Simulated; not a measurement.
**SiC (P6_3mc): the gap up the ladder of methods**

Aim: the gap of SiC (P6_3mc) at several levels of theory on one structure, with the time that each takes.

Main program and level: unnamed code; density functionals, hybrids and G0W0, plane waves, PAW.

**The experiments to reproduce.**

- Gap 3.33 eV: band gap at cryogenic temperature; bulk crystal (literature value) (quoted in “Silicon carbide diodes for neutron detection”, 2020, arxiv:2009.14696).

Report form: the programs' logs are mostly left out.

In doubt: masses and optical values from hybrid runs of this build are listed as unsure (step 9), which bears on the screening that GW takes from such a start.

**1. Set-up**

Symmetry: P6_3mc, No. 186, hexagonal system. Conventional cell: a = 3.074 Å, b = 3.074 Å, c = 5.045 Å, α = 90.00°, β = 90.00°, γ = 120.00°. Si has 4 C at 1.88 to 1.90 Å nearest. Nearest to C lie 4 Si at 1.88 to 1.90 Å. Farther neighbours are not listed.

The cell and positions are those that the Materials Project relaxed with its own functionals (PBE, PBE+U or r2SCAN), kept fixed.

The logs state that the PAW files were generated under PBE.

**2. LDA on the 12×12×6 mesh**

This step: DFT, LDA, plane waves, PAW; PAW set soft_1.

Input file input.yaml:

```yaml
crystal:
  lattice:
    - [3.0735139282, 0.0, 0.0]
    - [-1.5367569641, 2.6617411407, 0.0]
    - [0.0, 0.0, 5.04524771]
  atoms:
    - { symbol: Si, position: [0.33333333, 0.66666667, 0.4996024] }
    - { symbol: Si, position: [0.66666667, 0.33333333, 0.9996024] }
    - { symbol: C, position: [0.33333333, 0.66666667, 0.8753976] }
    - { symbol: C, position: [0.66666667, 0.33333333, 0.3753976] }
kpoints:
  mp_grid: { grid: [12, 12, 6] }
  band_path:
    path:
      - [0.0, 0.0, 0.0]
      - [0.5, 0.0, 0.0]
      - [0.33333333, 0.33333333, 0.0]
      - [0.0, 0.0, 0.5]
      - [0.5, 0.0, 0.5]
      - [0.33333333, 0.33333333, 0.5]
    npoints: 1
hamiltonian:
  xc: lda
  pseudopotentials: { kind: paw, paw: { folder: soft_1 }, xc_functional: pbe }
scf:
  occupations: { method: fixed }
  n_extra_bands: 5
output:
  eigenvalues: true
```

On the command line:

```console
$ dft run input.yaml --threads 3 --pin off --max-ram 92160MiB --backend cuda --events-out ev --progress --plain --runs-dir out --devices 1 --max-vram 13GiB
```

Elapsed: 7 s, on 1 × NVIDIA H100 80GB HBM3 (shared by 6 runs) with 3 threads of AMD EPYC 7R13 (Zen 3), shared host; peak memory 0.81 GiB; 4.8 s of CPU time.

Numbers from this step:

```
gap                  : 2.159 eV
valence top at       : Γ
conduction bottom at : K
least direct gap     : 3.891 eV
```

Over mesh and listed points the gap is 2.159 eV, from k = Γ to k = (0.333, 0.333, 0.000). The least direct gap found is 3.891 eV, at k = (0.500, 0.000, 0.000).

**3. PBE on the 12×12×6 mesh**

Levels along a band path and on the mesh show where this functional puts the band edges.

This step: DFT, PBE, plane waves, PAW; PAW set soft_1.

Input file input.yaml:

```yaml
crystal:
  lattice:
    - [3.0735139282, 0.0, 0.0]
    - [-1.5367569641, 2.6617411407, 0.0]
    - [0.0, 0.0, 5.04524771]
  atoms:
    - { symbol: Si, position: [0.33333333, 0.66666667, 0.4996024] }
    - { symbol: Si, position: [0.66666667, 0.33333333, 0.9996024] }
    - { symbol: C, position: [0.33333333, 0.66666667, 0.8753976] }
    - { symbol: C, position: [0.66666667, 0.33333333, 0.3753976] }
kpoints:
  mp_grid: { grid: [12, 12, 6] }
  band_path:
    path:
      - [[0.0, 0.0, 0.0], [0.5, 0.0, 0.0], [0.33333333, 0.33333333, 0.0], [0.0, 0.0, 0.0], [0.0, 0.0, 0.5], [0.5, 0.0, 0.5], [0.33333333, 0.33333333, 0.5], [0.0, 0.0, 0.5]]
      - [[0.5, 0.0, 0.5], [0.5, 0.0, 0.0]]
      - [[0.33333333, 0.33333333, 0.5], [0.33333333, 0.33333333, 0.0]]
    npoints: 10
hamiltonian:
  xc: pbe
  pseudopotentials: { kind: paw, paw: { folder: soft_1 } }
scf:
  occupations: { method: fermi_dirac, width: 0.02 }
  n_extra_bands: 5
output:
  eigenvalues: true
  write_density: true
  write_potential: true
  elf: true
  volumetric_format: npy
```

Wall time 4.9 s (1 × NVIDIA H100 80GB HBM3 (shared by 6 runs) with 3 threads); peak memory 0.88 GiB.

This step gave:

```
filled bands         : 8
gap                  : 2.274 eV
valence top at       : Γ
conduction bottom at : K
least direct gap     : 3.984 eV
```

Over mesh and path the gap is 2.274 eV, from k = Γ to k = (0.333, 0.333, 0.000). The least direct gap found is 3.984 eV, at k = (0.500, 0.000, 0.000). PBE against LDA: 2.274 − 2.159 = +0.115 eV, with the same mesh, files and cutoff, and both edges at the same k points.

**4. r2SCAN on the 12×12×6 mesh**

r2SCAN is a meta-GGA: it depends on the kinetic-energy density as well as on the density and its gradient.

This step: DFT, r2SCAN, plane waves, PAW; PAW set soft_1.

Input file input.yaml:

```yaml
crystal:
  lattice:
    - [3.0735139282, 0.0, 0.0]
    - [-1.5367569641, 2.6617411407, 0.0]
    - [0.0, 0.0, 5.04524771]
  atoms:
    - { symbol: Si, position: [0.33333333, 0.66666667, 0.4996024] }
    - { symbol: Si, position: [0.66666667, 0.33333333, 0.9996024] }
    - { symbol: C, position: [0.33333333, 0.66666667, 0.8753976] }
    - { symbol: C, position: [0.66666667, 0.33333333, 0.3753976] }
kpoints:
  mp_grid: { grid: [12, 12, 6] }
  band_path:
    path:
      - [0.0, 0.0, 0.0]
      - [0.5, 0.0, 0.0]
      - [0.33333333, 0.33333333, 0.0]
      - [0.0, 0.0, 0.5]
      - [0.5, 0.0, 0.5]
      - [0.33333333, 0.33333333, 0.5]
    npoints: 1
hamiltonian:
  xc: r2scan
  pseudopotentials: { kind: paw, paw: { folder: soft_1 } }
scf:
  occupations: { method: fixed }
  n_extra_bands: 5
output:
  eigenvalues: true
```

It took 5.9 s on 1 × NVIDIA H100 80GB HBM3 (shared by 6 runs) with 3 threads; peak memory 0.86 GiB.

Numbers from this step:

```
gap                  : 2.648 eV
valence top at       : Γ
conduction bottom at : K
least direct gap     : 4.482 eV
```

Over mesh and listed points the gap is 2.648 eV, from k = Γ to k = (0.333, 0.333, 0.000). The least direct gap found is 4.482 eV, at k = (0.500, 0.000, 0.000). r2SCAN against PBE: 2.648 − 2.274 = +0.374 eV. The runs also differ in plane-wave cutoff (420 eV and 500 eV), so how much of this comes from the functional alone is not known.

**5. HSE06 on the 6×6×4 mesh**

HSE06 mixes in a quarter of exact exchange at short range.

This step: DFT, HSE06, plane waves, PAW; PAW set soft_1.

Edit input.yaml of step 4 so:

```diff
@@ -11,3 +11,3 @@
 kpoints:
-  mp_grid: { grid: [12, 12, 6] }
+  mp_grid: { grid: [6, 6, 4] }
   band_path:
@@ -22,3 +22,3 @@
 hamiltonian:
-  xc: r2scan
+  xc: hse06
   pseudopotentials: { kind: paw, paw: { folder: soft_1 } }
```

It took 13 s on 1 × NVIDIA H100 80GB HBM3 (shared by 6 runs) with 3 threads; peak memory 1.2 GiB.

Numbers from this step:

| Item | Value |
| --- | --- |
| gap | 3.158 eV |
| valence top at | Γ |
| conduction bottom at | K |
| least direct gap | 5.067 eV |
| exact-exchange fraction | 0.25 |

Over mesh and listed points the gap is 3.158 eV, from k = Γ to k = (0.333, 0.333, 0.000). The least direct gap found is 5.067 eV, at k = (0.500, 0.000, 0.000). HSE06 against PBE: 3.158 − 2.274 = +0.884 eV. The runs also differ in mesh (12×12×6 and 6×6×4), so how much of this comes from the functional alone is not known.

**6. PBE0 on the 6×6×4 mesh**

PBE0 mixes in a quarter of exact exchange at all distances.

This step: DFT, PBE0, plane waves, PAW; PAW set soft_1.

Edit input.yaml of step 5 so:

```diff
@@ -22,3 +22,3 @@
 hamiltonian:
-  xc: hse06
+  xc: pbe0
   pseudopotentials: { kind: paw, paw: { folder: soft_1 } }
```

Wall time 17 s (1 × NVIDIA H100 80GB HBM3 (shared by 6 runs) with 3 threads); peak memory 1.2 GiB; 13 s of CPU time.

This step gave:

| Property | Result |
| --- | --- |
| gap | 3.882 eV |
| valence top at | Γ |
| conduction bottom at | K |
| least direct gap | 5.804 eV |
| exact-exchange fraction | 0.25 |

Over mesh and listed points the gap is 3.882 eV, from k = Γ to k = (0.333, 0.333, 0.000). The least direct gap found is 5.804 eV, at k = (0.500, 0.000, 0.000). PBE0 against HSE06: 3.882 − 3.158 = +0.724 eV, with the same mesh, files and cutoff, and both edges at the same k points.

**7. DDH-PBE0 on the 6×6×4 mesh**

The input asks for a share of exact exchange of one over the crystal's ε∞, which the program works out first.

This step: DFT, dielectric-dependent PBE0 (fraction 1/eps_inf of PBE), plane waves, PAW; PAW set soft_1.

Edit input.yaml of step 6 so:

```diff
@@ -10,2 +10,3 @@
     - { symbol: C, position: [0.66666667, 0.33333333, 0.3753976] }
+  host: atoms
 kpoints:
@@ -22,3 +23,6 @@
 hamiltonian:
-  xc: pbe0
+  xc:
+    exchange: pbe
+    correlation: pbe
+    exx: { coeff: inverse_dielectric }
   pseudopotentials: { kind: paw, paw: { folder: soft_1 } }
```

It took 38 s on 1 × NVIDIA H100 80GB HBM3 (shared by 6 runs) with 3 threads; peak memory 1.3 GiB.

Numbers from this step:

* gap: 3.178 eV
* valence top at: Γ
* conduction bottom at: K
* least direct gap: 5.010 eV
* exact-exchange fraction: 0.1423

Over mesh and listed points the gap is 3.178 eV, from k = Γ to k = (0.333, 0.333, 0.000). The least direct gap found is 5.010 eV, at k = (0.500, 0.000, 0.000). DDH-PBE0 against PBE0: 3.178 − 3.882 = −0.704 eV, with the same mesh, files and cutoff, and both edges at the same k points.

**8. G0W0@PBE, 6×6×4 mesh, 265 empty bands, screening to 200 eV, PAW set soft_1 files**

G0W0 replaces the xc potential by a self-energy built once from the orbitals of the start. Levels are corrected in the window of bands that the input names, at points of the mesh.

This step: G0W0 on PBE, plane waves, PAW; PAW set soft_1.

Input file input.yaml:

```yaml
crystal:
  lattice:
    - [3.0735139282, 0.0, 0.0]
    - [-1.5367569641, 2.6617411407, 0.0]
    - [0.0, 0.0, 5.04524771]
  atoms:
    - { symbol: Si, position: [0.33333333, 0.66666667, 0.4996024] }
    - { symbol: Si, position: [0.66666667, 0.33333333, 0.9996024] }
    - { symbol: C, position: [0.33333333, 0.66666667, 0.8753976] }
    - { symbol: C, position: [0.66666667, 0.33333333, 0.3753976] }
kpoints:
  mp_grid: { grid: [6, 6, 4] }
hamiltonian:
  xc: pbe
  pseudopotentials: { kind: paw, paw: { folder: soft_1 } }
scf:
  occupations: { method: fixed }
gw:
  n_empty_bands: 265
  ecut_chi: 200.0
  qp_bands: [v2, c2]
  qp_kpoints: band_edges
  screening: { model: contour_deformation }
```

It took 13 s on 1 × NVIDIA H100 80GB HBM3 (shared by 6 runs) with 3 threads; peak memory 1.3 GiB; 19 s of CPU time.

This step gave:

- bands summed: 273
- RPA ε∞ on this mesh (eigenvalues): 6.814, 6.932, 6.932
- plane waves in the screening matrix: 263
- G0W0 gap over the corrected points: 3.152 eV
- k of the valence top: 0, 0, 0
- k of the conduction bottom: 0.3333, 0.3333, 0
- starting gap on the mesh: 2.271 eV
- Z at the valence top: 0.7889
- Z at the conduction bottom: 0.8216
- least direct G0W0 gap over the corrected points: 5.039 eV

Over 12 of 21 irreducible mesh points the G0W0 gap is 3.152 eV, from k = Γ to k = (0.333, 0.333, 0.000). The PBE gap of this run on the mesh is 2.271 eV. The two states that bound the G0W0 gap lie that far apart at the start, so the correction of the gap is 3.152 − 2.271 = +0.881 eV.

**9. G0W0@HSE06, 6×6×4 mesh, 123 empty bands, screening to 120 eV, PAW set soft_1 files**

This step: G0W0 on HSE06, plane waves, PAW; PAW set soft_1.

Edit input.yaml of step 8 so:

```diff
@@ -13,3 +13,3 @@
 hamiltonian:
-  xc: pbe
+  xc: hse06
   pseudopotentials: { kind: paw, paw: { folder: soft_1 } }
@@ -18,4 +18,4 @@
 gw:
-  n_empty_bands: 265
-  ecut_chi: 200.0
+  n_empty_bands: 123
+  ecut_chi: 120
   qp_bands: [v2, c2]
```

It took 28 s on 1 × NVIDIA H100 80GB HBM3 (shared by 6 runs) with 3 threads; peak memory 1.4 GiB.

Numbers from this step:

```yaml
bands_summed: 131
rpa_eps_infinity_on_this_mesh_eigenvalues: 5.676, 5.696, 5.696
plane_waves_in_the_screening_matrix: 135
g0w0_gap_over_the_corrected_points: 3.373 eV
k_of_the_valence_top: 0, 0, 0
k_of_the_conduction_bottom: 0.3333, 0.3333, 0
starting_gap_on_the_mesh: 3.158 eV
z_at_the_valence_top: 0.8131
z_at_the_conduction_bottom: 0.8406
least_direct_g0w0_gap_over_the_corrected_points: 5.365 eV
```

Over 12 of 21 irreducible mesh points the G0W0 gap is 3.373 eV, from k = Γ to k = (0.333, 0.333, 0.000). The HSE06 gap of this run on the mesh is 3.158 eV. The two states that bound the G0W0 gap lie that far apart at the start, so the correction of the gap is 3.373 − 3.158 = +0.215 eV. G0W0@HSE06 against G0W0@PBE with 131 bands (a further run, in the table below): 3.373 − 2.988 = +0.385 eV, with the same mesh, files and cutoffs, and both edges at the same k points.

**10. G0W0@r2SCAN, 6×6×4 mesh, 123 empty bands, screening to 120 eV, PAW set soft_1 files**

This step: G0W0 on r2SCAN, plane waves, PAW; PAW set soft_1.

Edit input.yaml of step 9 so:

```diff
@@ -13,3 +13,3 @@
 hamiltonian:
-  xc: hse06
+  xc: r2scan
   pseudopotentials: { kind: paw, paw: { folder: soft_1 } }
```

The job ended after 21 s (1 × NVIDIA H100 80GB HBM3 (shared by 6 runs) with 3 threads; peak memory 1.2 GiB).

Numbers from this step:

```
bands summed                                    : 131
RPA ε∞ on this mesh (eigenvalues)               : 6.204, 6.248, 6.248
plane waves in the screening matrix             : 135
G0W0 gap over the corrected points              : 3.158 eV
k of the valence top                            : 0, 0, 0
k of the conduction bottom                      : 0.3333, 0.3333, 0
starting gap on the mesh                        : 2.645 eV
Z at the valence top                            : 0.8021
Z at the conduction bottom                      : 0.8313
least direct G0W0 gap over the corrected points : 5.137 eV
```

Over 12 of 21 irreducible mesh points the G0W0 gap is 3.158 eV, from k = Γ to k = (0.333, 0.333, 0.000). The r2SCAN gap of this run on the mesh is 2.645 eV. The two states that bound the G0W0 gap lie that far apart at the start, so the correction of the gap is 3.158 − 2.645 = +0.513 eV. G0W0@r2SCAN against G0W0@HSE06 with 131 bands: 3.158 − 3.373 = −0.215 eV. The runs also differ in plane-wave cutoff (420 eV and 500 eV), so how much of this comes from the start alone is not known.

(Continued in part 2 of 2.)

[Paths, hosts, dates, memory and timing lines, banners, echoed tables and standing remarks are left out of the program output.]

[Logs are printed without paths, hosts, clocks, repeated set-up lines and the standing remarks that a program may print on its own settings, such as how far it seeks lower states.]

[Runs of the session that timed out or met a known fault of the program may be left out.]

[Cells called generated may have been cut or substituted from an entry of the Crystallography Open Database or the Materials Project.]

[Hosts, paths, dates, database ids (printed as entryN), source tags and the programs' standing remarks are cut or masked in the printed files.]

[Where an RPA ε∞ is given, it is that of the G0W0 mesh and is not shown converged in it. Names of k-points follow the symmetry that the program found, which can be lower than the space group named. Band edges on a path are those of the sampled points; other points can move an edge, and change direct to indirect where valleys lie close.]

[Hybrid gaps are those of their k-mesh and are not shown converged in it.]
